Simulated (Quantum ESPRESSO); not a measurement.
# Bands by layer and vacuum level of the (110) face of bcc Ta (6-atom slab)

How far below the vacuum do the levels of the (110) face of bcc Ta (6-atom slab) lie, and where along the normal do they sit? Spin–orbit coupling is left out of the bands unless a step names it.

Program: Quantum ESPRESSO 7.5. Level of theory: DFT, PBEsol, plane waves, ultrasoft GBRV pseudopotentials, scalar-relativistic. Results are calculated unless marked as measured.

**1. The starting structure**

The structure is cubic, space group Im-3m (No. 229). The conventional cell has a = 3.303 Å, b = 3.303 Å, c = 3.303 Å, α = 90.00°, β = 90.00°, γ = 90.00°. Nearest to Ta lie 8 Ta at 2.86 Å.

Structure file:

```cif
data_structure
_symmetry_space_group_name_H-M 'P 1'
_symmetry_Int_Tables_number 1
_cell_length_a 2.8601
_cell_length_b 2.8601
_cell_length_c 2.8601
_cell_angle_alpha 109.471
_cell_angle_beta 109.471
_cell_angle_gamma 109.471
_cell_volume 18.01
loop_
_atom_site_label
_atom_site_type_symbol
_atom_site_fract_x
_atom_site_fract_y
_atom_site_fract_z
_atom_site_occupancy
Ta1 Ta 0.00000 0.00000 0.00000 1
```

**2. The crystal that the slab is cut from**

The crystal itself, as given and without relaxation, is the reference for what the surface changes.

The input, scf.in:

```
&control
  calculation = 'scf'
  prefix = 'pes'
  outdir = './tmp'
  pseudo_dir = './pp'
  tprnfor = .true.
  tstress = .true.
/
&system
  ibrav = 0
  nat = 1
  ntyp = 1
  ecutwfc = 40.0
  ecutrho = 200.0
  occupations = 'smearing'
  nbnd = 11
  smearing = 'fd'
  degauss = 0.00367
/
&electrons
  conv_thr = 6e-09
  mixing_beta = 0.5
  electron_maxstep = 120
/
ATOMIC_SPECIES
Ta 180.9479 ta_pbesol_v1.uspp.F.UPF
CELL_PARAMETERS angstrom
 -1.651280000 1.651280000 1.651280000
 1.651280000 -1.651280000 1.651280000
 1.651280000 1.651280000 -1.651280000
ATOMIC_POSITIONS crystal
Ta 0.000000000 0.000000000 0.000000000
K_POINTS automatic
10 10 10 0 0 0
```

Command:

```console
> OMP_NUM_THREADS=1 mpirun -n 4 pw.x -nk 4 -in scf.in > scf.out
```

Log:

```text
Program PWSCF v.7.5 starts

     This program is part of the open-source Quantum ESPRESSO suite
     for quantum simulation of materials; please cite
         "P. Giannozzi et al., J. Phys.:Condens. Matter 21 395502 (2009);
         "P. Giannozzi et al., J. Phys.:Condens. Matter 29 465901 (2017);
         "P. Giannozzi et al., J. Chem. Phys. 152 154105 (2020);
          URL
     in publications or presentations arising from this work. More details at

     Parallel version (MPI & OpenMP), running on       4 processor cores
     Number of MPI processes:                 4
     Threads/MPI process:                     1

     MPI processes distributed on     1 nodes
     163835 MiB available memory on the printing compute node when the environment starts

     Current dimensions of program PWSCF are:
     Max number of different atomic species (ntypx) = 10
     Max number of k-points (npk) =  40000
     Max angular momentum in pseudopotentials (lmaxx) =  4
     Message from routine setup:
     using ibrav=0 with symmetry is DISCOURAGED, use correct ibrav instead

     K-points division:     npool     =       4
     Subspace diagonalization in iterative solution of the eigenvalue problem:
     a serial algorithm will be used

     G-vector sticks info
     --------------------
     sticks:   dense  smooth     PW     G-vecs:    dense   smooth      PW
     Sum         437     345    139                 5775     4093    1061

     Using Slab Decomposition

     bravais-lattice index     =            0
     lattice parameter (alat)  =       5.4048  a.u.
     unit-cell volume          =     121.5399 (a.u.)^3
     number of atoms/cell      =            1
     number of atomic types    =            1
     number of electrons       =        13.00
     number of Kohn-Sham states=           11
     kinetic-energy cutoff     =      40.0000  Ry
     charge density cutoff     =     200.0000  Ry
     scf convergence threshold =      6.0E-09
     mixing beta               =       0.5000
     number of iterations used =            8  plain     mixing
     Exchange-correlation= SLA  PW   PSX  PSC
                           (   1   4  10   8   0   0   0)

     celldm(1)=   5.404807  celldm(2)=   0.000000  celldm(3)=   0.000000
     celldm(4)=   0.000000  celldm(5)=   0.000000  celldm(6)=   0.000000

     crystal axes: (cart. coord. in units of alat)
               a(1) = (  -0.577350   0.577350   0.577350 )
               a(2) = (   0.577350  -0.577350   0.577350 )
               a(3) = (   0.577350   0.577350  -0.577350 )

     reciprocal axes: (cart. coord. in units 2 pi/alat)
               b(1) = ( -0.000000  0.866025  0.866025 )
               b(2) = (  0.866025 -0.000000  0.866025 )
               b(3) = (  0.866025  0.866025  0.000000 )

     PseudoPot. # 1 for Ta read from file:
     ./pp/ta_pbesol_v1.uspp.F.UPF
     Pseudo is Ultrasoft + core correction, Zval = 13.0
     Generated by new atomic code, or converted to UPF format
     Using radial grid of  921 points,  7 beta functions with:
                l(1) =   0
                l(2) =   0
                l(3) =   1
                l(4) =   1
                l(5) =   2
                l(6) =   2
                l(7) =   3
     Q(r) pseudized with  6 coefficients,  rinner =    1.300   1.300   1.300
                                                       1.300   1.300   1.300
                                                       1.300

     atomic species   valence    mass     pseudopotential
     Ta               13.00   180.94790     Ta( 1.00)

     48 Sym. Ops., with inversion, found

   Cartesian axes

     site n.     atom                  positions (alat units)
         1        Ta     tau(   1) = (   0.0000000   0.0000000   0.0000000  )

     number of k points=    47  Fermi-Dirac smearing, width (Ry)=  0.0037
                       cart. coord. in units 2pi/alat
        k(    1) = (   0.0000000   0.0000000   0.0000000), wk =   0.0020000
        k(    2) = (   0.0866025   0.0866025   0.0000000), wk =   0.0240000
        k(    3) = (   0.1732051   0.1732051   0.0000000), wk =   0.0240000
        k(    4) = (   0.2598076   0.2598076   0.0000000), wk =   0.0240000
        k(    5) = (   0.3464102   0.3464102   0.0000000), wk =   0.0240000
        k(    6) = (  -0.4330127  -0.4330127   0.0000000), wk =   0.0120000
        k(    7) = (   0.1732051   0.0866025   0.0866025), wk =   0.0480000
        k(    8) = (   0.2598076   0.1732051   0.0866025), wk =   0.0960000
        k(    9) = (   0.3464102   0.2598076   0.0866025), wk =   0.0960000
        k(   10) = (   0.4330127   0.3464102   0.0866025), wk =   0.0960000
        k(   11) = (   0.3464102   0.1732051   0.1732051), wk =   0.0480000
        k(   12) = (   0.4330127   0.2598076   0.1732051), wk =   0.0960000
        k(   13) = (   0.5196152   0.3464102   0.1732051), wk =   0.0480000
        k(   14) = (   0.5196152   0.2598076   0.2598076), wk =   0.0480000
        k(   15) = (   0.1732051   0.1732051   0.1732051), wk =   0.0160000
        k(   16) = (   0.2598076   0.2598076   0.1732051), wk =   0.0480000
[...]
k(   40) = (  -0.6928203  -0.1732051  -0.1732051), wk =   0.0160000
        k(   41) = (  -0.0000000  -0.0000000   0.5196152), wk =   0.0120000
        k(   42) = (   0.0000000  -0.0866025   0.6062178), wk =   0.0480000
        k(   43) = (  -0.8660254  -0.1732051  -0.1732051), wk =   0.0240000
        k(   44) = (  -0.7794229  -0.0866025  -0.1732051), wk =   0.0480000
        k(   45) = (   0.0000000   0.0000000   0.6928203), wk =   0.0120000
        k(   46) = (  -0.8660254  -0.0866025  -0.0866025), wk =   0.0240000
        k(   47) = (  -0.8660254  -0.8660254  -0.8660254), wk =   0.0020000

     Dense  grid:     5775 G-vectors     FFT dimensions: (  25,  25,  25)

     Smooth grid:     4093 G-vectors     FFT dimensions: (  24,  24,  24)

     Estimated max dynamical RAM per process >      15.29 MB

     Estimated total dynamical RAM >      56.93 MB

     Initial potential from superposition of free atoms

     starting charge      12.9990, renormalised to      13.0000

     negative rho (up, down):  8.737E-02 0.000E+00
     Starting wfcs are   13 randomized atomic wfcs

     total cpu time spent up to now is        0.3 secs

     per-process dynamical memory:    12.8 Mb

     Self-consistent Calculation

     iteration #  1     ecut=    40.00 Ry     beta= 0.50
     Davidson diagonalization with overlap
     ethr =  1.00E-02,  avg # of iterations =  2.7

     Threshold (ethr) on eigenvalues was too large:
     Diagonalizing with lowered threshold

[...]
ethr =  3.53E-10,  avg # of iterations =  1.7

     negative rho (up, down):  9.239E-02 0.000E+00

     total cpu time spent up to now is        1.2 secs

     End of self-consistent calculation

          k = 0.0000 0.0000 0.0000 (   531 PWs)   bands (ev):

   -48.6986 -14.6055 -14.6055 -14.6055  10.5303  19.1626  19.1626  19.1626
    22.4384  22.4384  33.0703

          k = 0.0866 0.0866 0.0000 (   535 PWs)   bands (ev):

   -48.6877 -14.7269 -14.6430 -14.6067  10.9695  18.8831  19.0616  19.5981
    22.0362  22.4410  33.4436

          k = 0.1732 0.1732 0.0000 (   527 PWs)   bands (ev):

   -48.6589 -15.0345 -14.7401 -14.6079  12.1286  18.2339  18.6005  20.8609
    21.7377  22.5191  33.7989

          k = 0.2598 0.2598 0.0000 (   527 PWs)   bands (ev):

   -48.6232 -15.3976 -14.8580 -14.6099  13.4312  17.5501  18.2998  22.0564
    22.7675  22.7979  32.5224

          k = 0.3464 0.3464 0.0000 (   523 PWs)   bands (ev):

   -48.5941 -15.6785 -14.9511 -14.6117  14.0126  17.0647  19.1511  22.3843
    23.1398  25.0134  31.2353

          k =-0.4330-0.4330 0.0000 (   512 PWs)   bands (ev):

   -48.5829 -15.7826 -14.9855 -14.6120  14.0631  16.8924  20.0563  22.3152
    23.3453  26.2489  30.1479

          k = 0.1732 0.0866 0.0866 (   529 PWs)   bands (ev):

   -48.6678 -14.9386 -14.6855 -14.6349  11.7800  18.5232  18.6194  20.5171
    21.5661  22.6267  34.0587

          k = 0.2598 0.1732 0.0866 (   519 PWs)   bands (ev):

   -48.6355 -15.2520 -14.8023 -14.6479  13.1037  17.8577  18.0934  21.5203
    22.2078  22.9263  33.5759

          k = 0.3464 0.2598 0.0866 (   521 PWs)   bands (ev):

   -48.6031 -15.5472 -14.9315 -14.6533  14.1548  17.2929  18.2322  21.9870
    23.1767  24.3765  31.5754

          k = 0.4330 0.3464 0.0866 (   518 PWs)   bands (ev):

   -48.5830 -15.7229 -15.0112 -14.6558  14.3853  16.9949  19.2625  22.2042
    23.4822  26.3140  29.9124

          k = 0.3464 0.1732 0.1732 (   527 PWs)   bands (ev):

   -48.6065 -15.4643 -14.9300 -14.7000  14.3834  17.3168  17.7830  21.6003
    23.2526  24.2990  31.9651

          k = 0.4330 0.2598 0.1732 (   520 PWs)   bands (ev):

   -48.5830 -15.5991 -15.0850 -14.7205  15.1372  17.0718  18.0716  22.0529
    23.3059  26.6270  29.7290

          k = 0.5196 0.3464 0.1732 (   520 PWs)   bands (ev):

   -48.5740 -15.6418 -15.1546 -14.7260  15.2136  17.0510  18.5049  22.1720
    23.5717  27.9695  28.3252

          k = 0.5196 0.2598 0.2598 (   516 PWs)   bands (ev):

   -48.5705 -15.5266 -15.2971 -14.7509  15.8543  17.1222  17.7892  22.5875
    23.1845  27.5862  29.0544

          k = 0.1732 0.1732 0.1732 (   522 PWs)   bands (ev):

   -48.6437 -15.2047 -14.6959 -14.6959  12.8502  17.8814  17.8814  22.2047
    22.2824  22.2824  34.6784

          k = 0.2598 0.2598 0.1732 (   521 PWs)   bands (ev):

   -48.6138 -15.4512 -14.8470 -14.7095  14.2251  17.2863  17.5012  22.3697
[...]
k = 0.3464 0.3464 0.1732 (   512 PWs)   bands (ev):

[...]
k = 0.4330 0.4330 0.1732 (   510 PWs)   bands (ev):

[...]
k = 0.0000 0.0000 0.1732 (   527 PWs)   bands (ev):

[...]
k = 0.3464 0.2598 0.2598 (   514 PWs)   bands (ev):

[...]
k = 0.4330 0.3464 0.2598 (   516 PWs)   bands (ev):

[...]
k = 0.0000-0.0866 0.2598 (   523 PWs)   bands (ev):

[...]
k = 0.5196 0.3464 0.3464 (   517 PWs)   bands (ev):

[...]
k =-0.0000-0.1732 0.3464 (   528 PWs)   bands (ev):

[...]
k = 0.0866-0.0866 0.3464 (   525 PWs)   bands (ev):

[...]
k = 0.0000-0.2598 0.4330 (   523 PWs)   bands (ev):

[...]
k = 0.0866-0.1732 0.4330 (   520 PWs)   bands (ev):

[...]
k =-0.8660-0.3464-0.3464 (   520 PWs)   bands (ev):

[...]
k =-0.7794-0.2598-0.3464 (   523 PWs)   bands (ev):

[...]
k =-0.6928-0.1732-0.3464 (   522 PWs)   bands (ev):

[...]
k =-0.6928-0.2598-0.2598 (   515 PWs)   bands (ev):

[...]
k = 0.3464 0.3464 0.3464 (   517 PWs)   bands (ev):

[...]
k = 0.4330 0.4330 0.3464 (   524 PWs)   bands (ev):

[...]
k = 0.0000 0.0000 0.3464 (   530 PWs)   bands (ev):

[...]
k =-0.0000-0.0866 0.4330 (   525 PWs)   bands (ev):

[...]
k = 0.0000-0.1732 0.5196 (   513 PWs)   bands (ev):

[...]
k = 0.0866-0.0866 0.5196 (   522 PWs)   bands (ev):

[...]
k =-0.8660-0.2598-0.2598 (   518 PWs)   bands (ev):

[...]
k =-0.7794-0.1732-0.2598 (   516 PWs)   bands (ev):

[...]
k =-0.6928-0.1732-0.1732 (   517 PWs)   bands (ev):

   -48.5369 -15.4603 -15.4603 -14.9721  16.1541  16.1541  18.1462  23.1503
    23.1503  28.1918  30.0283

          k =-0.0000-0.0000 0.5196 (   518 PWs)   bands (ev):

   -48.5603 -15.3442 -15.1362 -15.1362  15.5288  16.5036  20.3839  20.3839
    22.5653  23.2357  33.7539

          k = 0.0000-0.0866 0.6062 (   513 PWs)   bands (ev):

   -48.5361 -15.4803 -15.2388 -15.1666  15.6465  15.8937  20.6714  20.8491
    24.2642  24.4403  31.8612

          k =-0.8660-0.1732-0.1732 (   508 PWs)   bands (ev):

   -48.5269 -15.5514 -15.2774 -15.1568  15.4184  15.8917  20.6405  20.7619
    25.5972  26.7367  28.9902

          k =-0.7794-0.0866-0.1732 (   513 PWs)   bands (ev):

   -48.5203 -15.4867 -15.3770 -15.1896  15.3863  15.5043  20.4823  22.7773
    24.2689  27.0683  29.4572

          k = 0.0000 0.0000 0.6928 (   514 PWs)   bands (ev):

   -48.5139 -15.4243 -15.3450 -15.3450  15.1171  15.2387  22.6296  22.6296
    24.4110  24.9095  30.6566

          k =-0.8660-0.0866-0.0866 (   498 PWs)   bands (ev):

   -48.5054 -15.4600 -15.3844 -15.3524  14.8952  14.9639  23.1625  23.1656
    25.3688  27.0103  28.1776

          k =-0.8660-0.8660-0.8660 (   490 PWs)   bands (ev):

   -48.4971 -15.4248 -15.4248 -15.4248  14.6427  14.6427  25.2838  25.2838
    25.2838  27.0430  27.0430

     the Fermi energy is    18.4650 ev

!    total energy              =    -141.75058049 Ry
     estimated scf accuracy    <          4.9E-09 Ry
     smearing contrib. (-TS)   =      -0.00066571 Ry
     internal energy E=F+TS    =    -141.74991479 Ry

     The total energy is F=E-TS. E is the sum of the following terms:
     one-electron contribution =     -15.28356333 Ry
     hartree contribution      =      14.10153394 Ry
     xc contribution           =     -42.02006189 Ry
     ewald contribution        =     -98.54782351 Ry

     convergence has been achieved in   7 iterations

     negative rho (up, down):  9.239E-02 0.000E+00

     Forces acting on atoms (cartesian axes, Ry/au):

     atom    1 type  1   force =     0.00000000    0.00000000    0.00000000

     Total force =     0.000000     Total SCF correction =     0.000000

     Computing stress (Cartesian axis) and pressure

     negative rho (up, down):  9.239E-02 0.000E+00
          total   stress  (Ry/bohr**3)                   (kbar)     P=      -43.54
  -0.00029597   0.00000000   0.00000000          -43.54        0.00        0.00
   0.00000000  -0.00029597   0.00000000            0.00      -43.54        0.00
   0.00000000   0.00000000  -0.00029597            0.00        0.00      -43.54

     XML data file, charge density, pseudopotentials, collected wavefunctions

     Called by init_run:

     Called by electrons:

     Called by c_bands:

     Called by *egterg:

     Called by h_psi:
                                        0.00s GPU  (     322 calls)

     General routines

     Parallel routines

=------------------------------------------------------------------------------=
   JOB DONE.
=------------------------------------------------------------------------------=
```

The job ended after 1.9 s (4 MPI ranks of Arm Neoverse V2, shared host; 7.1 s of CPU time).

This step gave:

```yaml
free_energy: -1928.6149 eV
fermi_energy: 18.46 eV
pressure: -4.354 GPa
```

At this lattice the functional leaves a pressure of -4.4 GPa, which narrows the bands against the functional's own equilibrium.

The run ends at a pressure of -4.35 GPa.

[end of part 1 of 5]

[Logs are printed without paths, hosts, clocks, repeated set-up lines and the standing remarks that a program may print on its own settings, such as how far it seeks lower states.]

[Hosts, paths, dates, database ids (printed as entryN), source tags and the programs' standing remarks are cut or masked in the printed files.]

[Maps of the electrostatic potential energy from the unnamed code leave out the sawtooth potential of an applied field or a dipole correction, so their vacuum need not be flat; work functions include it.]
